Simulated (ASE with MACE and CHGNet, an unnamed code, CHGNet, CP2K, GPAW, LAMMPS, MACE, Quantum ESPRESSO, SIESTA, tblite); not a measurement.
# Glassy 25SiO2-50B2O3-12CaO-12Na2O (mol %) (62 atoms) in machine-learned potentials

How do the settings of machine-learned potentials change the result for glassy 25SiO2-50B2O3-12CaO-12Na2O (mol %) (62 atoms)? A plane-wave run serves as the yardstick.

Program: ASE with MACE and CHGNet. Level of theory: the method is named at each step. Results are calculated unless marked as measured.

## (1) The starting structure

The cell holds 62 atoms: 4 Si, 16 B, 2 Ca, 4 Na and 36 O. Its edges and angles: a = 8.940 Å, b = 8.940 Å, c = 8.940 Å, α = 90.0°, β = 90.0°, γ = 90.0°. 62 atoms (4 Si, 16 B, 2 Ca, 4 Na, 36 O) placed at random at 2.2 g/cm³, melted at 3000 K for 20 ps at fixed volume with the Buckingham and Coulomb pair potential of Guillot and Sator (Geochim. Cosmochim. Acta 71, 1249 (2007)) with the boron terms of Wang et al. (J. Non-Cryst. Solids 498, 294 (2018)). Quenched from 3000 K to 300 K at 20 K/ps and fixed volume, held 10 ps at zero pressure.

The yardstick, on the same geometry:

```
method                                           : Kohn-Sham DFT, PBE, SSSP efficiency 1.3.0 pseudopotentials, plane waves (Quantum ESPRESSO 7.5); sssp-pbe-1.3.0-efficiency, cutoffs 60/480 Ry, Γ point
r.m.s. force component                           : 1.039 eV/Å
longest force                                    : 4.019 eV/Å
pressure                                         : -1.005 GPa
gap (highest filled to lowest empty level) : 3.773 eV
time                                             : 2.6 min on 2 MPI ranks of Arm Neoverse V1, shared host
CPU time                                         : 5.3 min
```

## (2) MACE MP-0b2 small potential

Method: machine-learned interatomic potential MACE MP-0b2 small, trained on PBE(+U) plane-wave data.

File run.py:

```python
import numpy as np
from ase.io import read
import mlip  # loads the published weights by name

atoms = read("structure.xyz")
atoms.calc = mlip.calc("mace-mp-0b2-small")
energy = atoms.get_potential_energy()
forces = atoms.get_forces()
print(f"energy {energy:.6f} eV")
print("forces (eV/A)")
for i, (a, f) in enumerate(zip(atoms, forces)):
    print(f"{i:4d} {a.symbol:2s} {f[0]:10.5f} {f[1]:10.5f} {f[2]:10.5f}")
stress = -atoms.get_stress(voigt=False) * 160.21766
print("stress (GPa, compression positive)")
for row in stress:
    print(" ".join(f"{x:10.4f}" for x in row))
```

File structure.xyz:

```xyz
62
Lattice="8.94046 0.00000 0.00000 0.00000 8.94046 0.00000 0.00000 0.00000 8.94046" Properties=species:S:1:pos:R:3 pbc="T T T"
Si 4.01874 4.11690 4.74765
Si 8.77122 8.30712 6.68344
Si 1.09521 4.06344 0.86070
Si 5.53790 2.66551 8.16488
B 3.86737 6.27513 2.92138
B 6.10705 6.11599 1.40937
B 8.74359 5.40540 5.61005
B 0.28744 2.43467 3.23305
B 8.32768 6.20772 2.91039
B 4.05700 1.92139 2.95294
B 5.29114 8.56773 3.90573
B 3.19925 2.24280 0.66901
B 7.77489 0.35869 4.07166
B 8.35593 2.31245 8.86438
B 1.47035 7.01075 1.52033
B 1.52041 3.44056 5.38672
B 1.38166 0.39910 8.69656
B 6.13593 5.09964 6.56605
B 5.00505 0.56262 6.59332
B 6.12940 7.54485 7.92849
Ca 4.00622 8.53635 0.99516
Ca 8.08092 5.68542 8.31347
Na 2.21840 7.32161 4.83992
Na 3.91002 5.51725 8.40680
Na 7.52447 8.71194 1.16539
Na 6.70400 3.89545 3.81704
O 4.88963 5.66396 1.99283
O 8.29344 0.17720 5.32798
O 5.05807 1.89305 6.83123
O 5.91581 6.46494 7.01361
O 0.28279 1.28313 0.22691
O 4.75194 0.70683 3.03618
O 5.13138 0.02244 5.31761
O 0.99722 2.63261 4.41382
O 4.55481 7.38196 3.59317
O 2.90404 3.38155 5.66396
O 0.06035 6.76158 6.15792
O 2.76153 6.88192 2.12184
O 3.29080 5.30151 3.83331
O 4.52495 3.01392 3.65146
O 7.50811 4.87443 6.20209
O 7.54316 8.06698 7.74047
O 1.42359 8.07198 0.55252
O 6.99904 2.06507 8.58141
O 1.05336 5.70026 0.89601
O 8.89316 3.58933 8.72571
O 2.93596 1.95698 2.09484
O 2.63171 1.06910 8.90988
O 2.49260 3.44798 0.33437
O 5.27603 4.71806 5.51492
O 0.34287 7.13914 2.55921
O 5.96651 6.95255 0.32874
O 8.25142 1.40052 3.28097
O 7.34021 5.85564 1.97110
O 0.87411 4.53317 5.95166
O 6.77150 8.44319 3.60578
[... 2 atom lines left out ...]
O 5.77303 4.21614 7.79259
O 1.16047 0.06196 7.29184
O 5.23562 8.62450 7.66600
O 0.44363 3.35088 2.17951
```

Run with:

```sh
$ OMP_NUM_THREADS=1 python run.py > output.txt
```

Log:

```text
energy -463.714500 eV
forces (eV/A)
   0 Si   -1.01573    0.73746   -1.05873
   1 Si   -1.10416   -0.54128   -1.42772
   2 Si    1.41421   -0.60371    0.88911
   3 Si    0.91466    0.12238    0.23241
   4 B     0.49480    0.64896    0.01812
   5 B    -2.71299   -0.11277    2.42593
   6 B    -1.58853    0.63429   -1.24348
   7 B     0.54930    0.32792    0.82699
   8 B     2.38873    0.07124    2.28405
   9 B    -0.39494   -1.00547   -0.31401
  10 B    -0.21458    0.22508    1.09336
  11 B    -1.90139   -0.60852    0.57791
  12 B    -0.44107   -0.85621    0.93921
  13 B    -0.07294   -1.74159   -0.88902
  14 B    -1.18107   -0.06130    0.59942
  15 B     0.12019    1.77191   -0.49053
  16 B    -0.10132    0.40560    0.98895
  17 B     0.12130    0.63165    0.42639
  18 B     1.91797   -2.32126   -2.13389
  19 B     0.89460   -0.58940   -3.56454
  20 Ca   -0.70940    0.49242    0.31175
  21 Ca    0.21547    0.20682   -0.72570
  22 Na    0.07752   -0.07519   -0.28876
  23 Na   -0.14161   -0.39008    0.12536
[...]
54 O     0.98480   -0.94491    0.00299
  55 O     0.40211    0.58627   -0.57482
  56 O    -1.24157    0.07866   -1.94116
  57 O     0.57387   -0.01563   -0.56955
  58 O    -0.02244    0.79731    0.52070
  59 O    -0.20639   -0.45055   -0.65293
  60 O    -1.48519    0.43026    1.87405
  61 O    -0.60337   -1.10025    1.88730
stress (GPa, compression positive)
   -1.1424    -2.0486    -0.0064
   -2.0486    -0.4980     1.5318
   -0.0064     1.5318    -0.6268
```

Banners, paths, timers and routine set-up lines are dropped from the logs unmarked, and long logs keep their key lines alone; longer cuts are marked.

Numbers from this run, and their distance from the reference:

```
r.m.s. force component                  : 0.9595 eV/Å
r.m.s. difference of force components   : 148.3 meV/Å
longest difference of force vectors     : 583.3 meV/Å
force difference over r.m.s. force      : 14.27 %
slope of forces against the reference's : 0.9159
correlation of force components         : 0.9922
pressure                                : -0.7557 GPa
pressure difference                     : 0.2493 GPa
```

Length of the force difference by element (eV/Å):

| element | atoms | mean | most |
| --- | --- | --- | --- |
| B | 16 | 0.30 | 0.50 |
| Ca | 2 | 0.23 | 0.31 |
| Na | 4 | 0.095 | 0.12 |
| O | 36 | 0.21 | 0.58 |
| Si | 4 | 0.24 | 0.29 |

The surroundings of O53, picked at random, nearest first, numbered as they follow in the input and with coordinates relative to it.

| atom | x | y | z | distance (Å) | bonds | Fx | Fy | Fz (eV/Å) |
| --- | --- | --- | --- | --- | --- | --- | --- | --- |
| O53 | 0.00 | 0.00 | 0.00 | 0.00 | 3 | 0.43 | 1.22 | -1.27 |
| B13 | -0.48 | -1.04 | 0.79 | 1.39 | 3 | -0.44 | -0.86 | 0.94 |
| B8 | 0.98 | 1.03 | -0.05 | 1.42 | 3 | 0.55 | 0.33 | 0.83 |
| O34 | 1.69 | 1.23 | 1.13 | 2.38 | 2 | -0.35 | -0.33 | -0.29 |
| O28 | 0.04 | -1.22 | 2.05 | 2.39 | 2 | 0.42 | 0.36 | 0.29 |
| O56 | -1.48 | -1.90 | 0.32 | 2.43 | 3 | 0.40 | 0.59 | -0.57 |
| O62 | 1.13 | 1.95 | -1.10 | 2.51 | 2 | -0.60 | -1.10 | 1.89 |
| Na25 | -0.73 | -1.63 | -2.12 | 2.77 | 7 | 0.68 | 0.54 | 0.25 |
| Na26 | -1.55 | 2.49 | 0.54 | 2.98 | 5 | 0.36 | 0.15 | 0.09 |

Atoms are counted from 1 here, from 0 in the log.

Forces lie 14 % from the reference's.

## (3) MACE MPA-0 medium potential

Method: machine-learned interatomic potential MACE MPA-0 medium, trained on PBE(+U) plane-wave data.

Changes to run.py since step 2:

```diff
@@ -5,3 +5,3 @@
 atoms = read("structure.xyz")
-atoms.calc = mlip.calc("mace-mp-0b2-small")
+atoms.calc = mlip.calc("mace-mpa-0-medium")
 energy = atoms.get_potential_energy()
```

structure.xyz is that of step 2.

Log:

```text
energy -463.259665 eV
forces (eV/A)
   0 Si   -1.24385    0.81010   -0.95045
   1 Si   -1.26521   -0.62618   -1.29774
   2 Si    1.56150   -0.46770    0.91357
   3 Si    0.97124    0.06771   -0.04393
   4 B     0.32417    0.67086    0.08318
   5 B    -2.81127   -0.28141    2.66330
   6 B    -1.56977    0.47349   -1.31536
   7 B     0.86811    0.43118    1.06249
   8 B     2.55036    0.04134    2.42358
   9 B    -0.29419   -0.95726   -0.36219
  10 B    -0.26939    0.10182    1.06006
  11 B    -2.11611   -0.74350    0.44013
  12 B    -0.57931   -0.96443    1.05604
  13 B     0.18517   -1.77701   -1.02704
  14 B    -1.02463    0.08496    0.61626
  15 B     0.27698    2.04375   -0.48850
  16 B     0.11630    0.30659    1.03964
  17 B     0.12244    0.65993    0.29220
  18 B     2.11826   -2.32910   -2.33789
  19 B     0.71322   -0.40128   -3.58673
  20 Ca   -0.65056    0.54008    0.46960
  21 Ca    0.03389    0.32895   -0.78152
  22 Na    0.03413   -0.20728   -0.33771
  23 Na   -0.14433   -0.41853    0.14234
[...]
54 O     0.93658   -0.94066   -0.14313
  55 O     0.51127    0.77599   -0.62020
  56 O    -1.24394    0.01281   -1.77401
  57 O     0.57279   -0.00808   -0.43014
  58 O    -0.05994    0.84106    0.64942
  59 O    -0.39684   -0.42337   -0.71322
  60 O    -1.35718    0.31271    1.86466
  61 O    -0.78257   -1.17913    1.77158
stress (GPa, compression positive)
   -1.0062    -2.3227    -0.2486
   -2.3227    -0.5370     1.3591
   -0.2486     1.3591    -0.2186
```

Numbers from this run, and their distance from the reference:

```
r.m.s. force component                  : 0.9943 eV/Å
r.m.s. difference of force components   : 96.65 meV/Å
longest difference of force vectors     : 326.9 meV/Å
force difference over r.m.s. force      : 9.299 %
slope of forces against the reference's : 0.9533
correlation of force components         : 0.9965
pressure                                : -0.5873 GPa
pressure difference                     : 0.4177 GPa
```

Against the first run (14 %), the force difference from the reference is 9.3 %.

## (4) CHGNet 0.3.0 potential

Method: machine-learned interatomic potential CHGNet 0.3.0, trained on PBE(+U) plane-wave data.

Changes to run.py since step 3:

```diff
@@ -5,3 +5,3 @@
 atoms = read("structure.xyz")
-atoms.calc = mlip.calc("mace-mpa-0-medium")
+atoms.calc = mlip.calc("chgnet-0.3.0")
 energy = atoms.get_potential_energy()
```

structure.xyz is that of step 3.

Log:

```text
CHGNet v0.3.0 initialized with 412,525 parameters
CHGNet will run on cpu
energy -490.160065 eV
forces (eV/A)
   0 Si   -1.21933    0.89545   -1.10256
   1 Si   -0.76432   -0.29470   -1.33840
   2 Si    1.38164   -0.47406    0.82672
   3 Si    0.87518    0.13933    0.11973
   4 B     0.29813    0.39843    0.00463
   5 B    -2.79198   -0.44626    2.28768
   6 B    -1.18821    0.77029   -1.05526
   7 B     0.56707    0.28495    0.86745
   8 B     2.19963    0.26611    2.01935
   9 B    -0.51510   -1.00023   -0.21053
  10 B     0.02016    0.15857    0.90513
  11 B    -1.89934   -0.64943    0.49354
  12 B    -0.53568   -0.96865    0.97072
  13 B     0.22080   -1.81263   -0.63786
  14 B    -0.88657    0.01561    0.56513
  15 B     0.13334    1.55926   -0.39275
  16 B    -0.05651    0.10498    0.87896
  17 B     0.02565    0.58432    0.44459
  18 B     1.56733   -2.34200   -2.26075
  19 B     0.70426   -0.20232   -3.15567
  20 Ca   -0.47359    0.16801    0.32736
  21 Ca    0.27558    0.29941   -0.64443
  22 Na   -0.04389   -0.16196   -0.21181
  23 Na   -0.16865   -0.31582    0.12537
[...]
54 O     0.86478   -0.90362    0.00868
  55 O     0.28169    0.77985   -0.45883
  56 O    -1.08477    0.04517   -1.72035
  57 O     0.65251    0.02577   -0.51063
  58 O    -0.00027    0.82869    0.55262
  59 O    -0.44034   -0.45496   -0.67598
  60 O    -1.28936    0.61784    1.75581
  61 O    -0.59498   -1.02474    1.80224
stress (GPa, compression positive)
   -1.0270    -1.9152    -0.0733
   -1.9152    -0.4972     1.3068
   -0.0733     1.3068    -0.1658
```

Against the reference:

```
r.m.s. force component                  : 0.9038 eV/Å
r.m.s. difference of force components   : 195.8 meV/Å
longest difference of force vectors     : 678.7 meV/Å
force difference over r.m.s. force      : 18.84 %
slope of forces against the reference's : 0.8603
correlation of force components         : 0.9894
pressure                                : -0.5633 GPa
pressure difference                     : 0.4417 GPa
```

Against the first run (14 %), the force difference from the reference is 19 %.

## (5) The ladder

Differences are against the plane-wave reference, forces as r.m.s. over components; share is that over the reference's r.m.s. force, slope the least-squares factor from reference forces to these. Total energies of different programs have different zeros and aren't compared.

| run | Δ force, r.m.s. (meV/Å) | share (%) | slope | Δ pressure (GPa) | cores | CPU time | memory (GiB) |
| --- | --- | --- | --- | --- | --- | --- | --- |
| reference | - | - | - | - | 2 | 5.3 min | 1.8 |
| MACE MP-0b2 small potential | 148 | 14.3 | 0.916 | 0.249 | - | - | - |
| MACE MPA-0 medium potential | 96.7 | 9.30 | 0.953 | 0.418 | - | - | - |
| CHGNet 0.3.0 potential | 196 | 18.8 | 0.860 | 0.442 | - | - | - |

CPU time is summed over cores on a shared host, where runs went side by side, so it is rough. Memory under MPI is the largest rank's times the ranks.

## (6) Outcome

| Quantity | Value |
| --- | --- |
| nearest in forces | MACE MPA-0 medium potential, 9.3 % |

**Reading.** Machine-learned potentials differ by 9.3 % (MACE MPA-0 medium potential) to 19 % (CHGNet 0.3.0 potential); they were trained on other programs' data. The reference's pressure holds the uncorrected Pulay stress of its 60 Ry basis, so small pressure differences, and their order, may be the reference's own error. Machine-learned potentials mimic data converged in k, so the reference's own k-point error enters their differences. The quench rate of 20 K/ps is many orders above laboratory rates, so the cell is likely richer in defects and strain than a real sample. The network of bonds at the start is that of the classical potential that made the cell, and needn't be the one that DFT or experiment would give. The electronic-structure runs sample only Γ, in a cell whose shortest periodic width is 9 Å.

[Also dropped from logs without a mark: logging warnings of Python, and SIESTA's first energy breakdown and zero terms.]

[Logs are printed without paths, hosts, clocks, repeated set-up lines and the standing remarks that a program may print on its own settings, such as how far it seeks lower states.]

[Hosts, paths, dates, database ids (printed as entryN), source tags and the programs' standing remarks are cut or masked in the printed files.]
